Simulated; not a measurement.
```
Phonon-limited resistivity of CrPdO2 (R-3m)
1.0
     1.45940    0.84258    5.97580
    -1.45940    0.84258    5.97580
     0.00000   -1.68517    5.97580
Cr Pd O
1 1 2
Direct
  0.50000 0.50000 0.50000
  0.00000 0.00000 0.00000
  0.88843 0.88843 0.88843
  0.11157 0.11157 0.11157
# method: DFT PBEsol, scalar-relativistic, plane waves, PAW
# program: unnamed code
# settings of one run: cutoff 420 eV, 9×9×9 k-mesh, Gaussian occupations, smearing width 0.15 eV, collinear spin, 12×12×12 scattering mesh, 3×3×3 q-mesh, PAW set soft 2, starting moments 2.48 0 0 0 μB
# cost: 6 runs, 81 min in all on 4 threads of Arm Neoverse V1, shared host (the runs of this entry)
# notes: The run is spin-polarised, with a total moment of 2.83 μB a cell (absolute 2.90). The program’s warnings: phonon interpolation lacks quadrupole term. The resistivity is not converged: the component that moves most changes by 147 % between the two finest meshes at 300 K. In the run quoted no mode is imaginary at the wavevectors of the 3×3×3 mesh; wavevectors off that mesh are interpolated. Only scattering by harmonic phonons counts; impurities, grain boundaries, magnons and spin disorder and thermal expansion are left out. The magnetic order is the one started from and need not be the ground state.
# run: PBEsol, q 3×3×3, k 9×9×9, scattering 12×12×12
# coupling constant λ: spin up: 0.239; spin down: 0.102
# log mean phonon energy ħω_log: spin up: 41.4 meV; spin down: 26.4 meV
# states at the Fermi level: spin up: 0.824 states/eV/spin/cell; spin down: 0.408 states/eV/spin/cell
# resistivity at 300 K: 8.13, 8.13, 84.8 μΩ cm (xx, yy, zz)
# Drude plasma energy: spin up: 2.65, 2.65, 0.604 eV (xx, yy, zz); spin down: 2.86, 2.86, 1.06 eV (xx, yy, zz)
# resistivity times mean free path: 16.8, 16.8, 81.0 × 10⁻¹⁶ Ω m² (xx, yy, zz)
# change between its two finest scattering meshes: λ 69 %, resistivity at 300 K 147 %
# time of that run: 63 min
```

[Logs are printed without paths, hosts, clocks, repeated set-up lines and the standing remarks that a program may print on its own settings, such as how far it seeks lower states.]

[Hosts, paths, dates, database ids (printed as entryN), source tags and the programs' standing remarks are cut or masked in the printed files.]
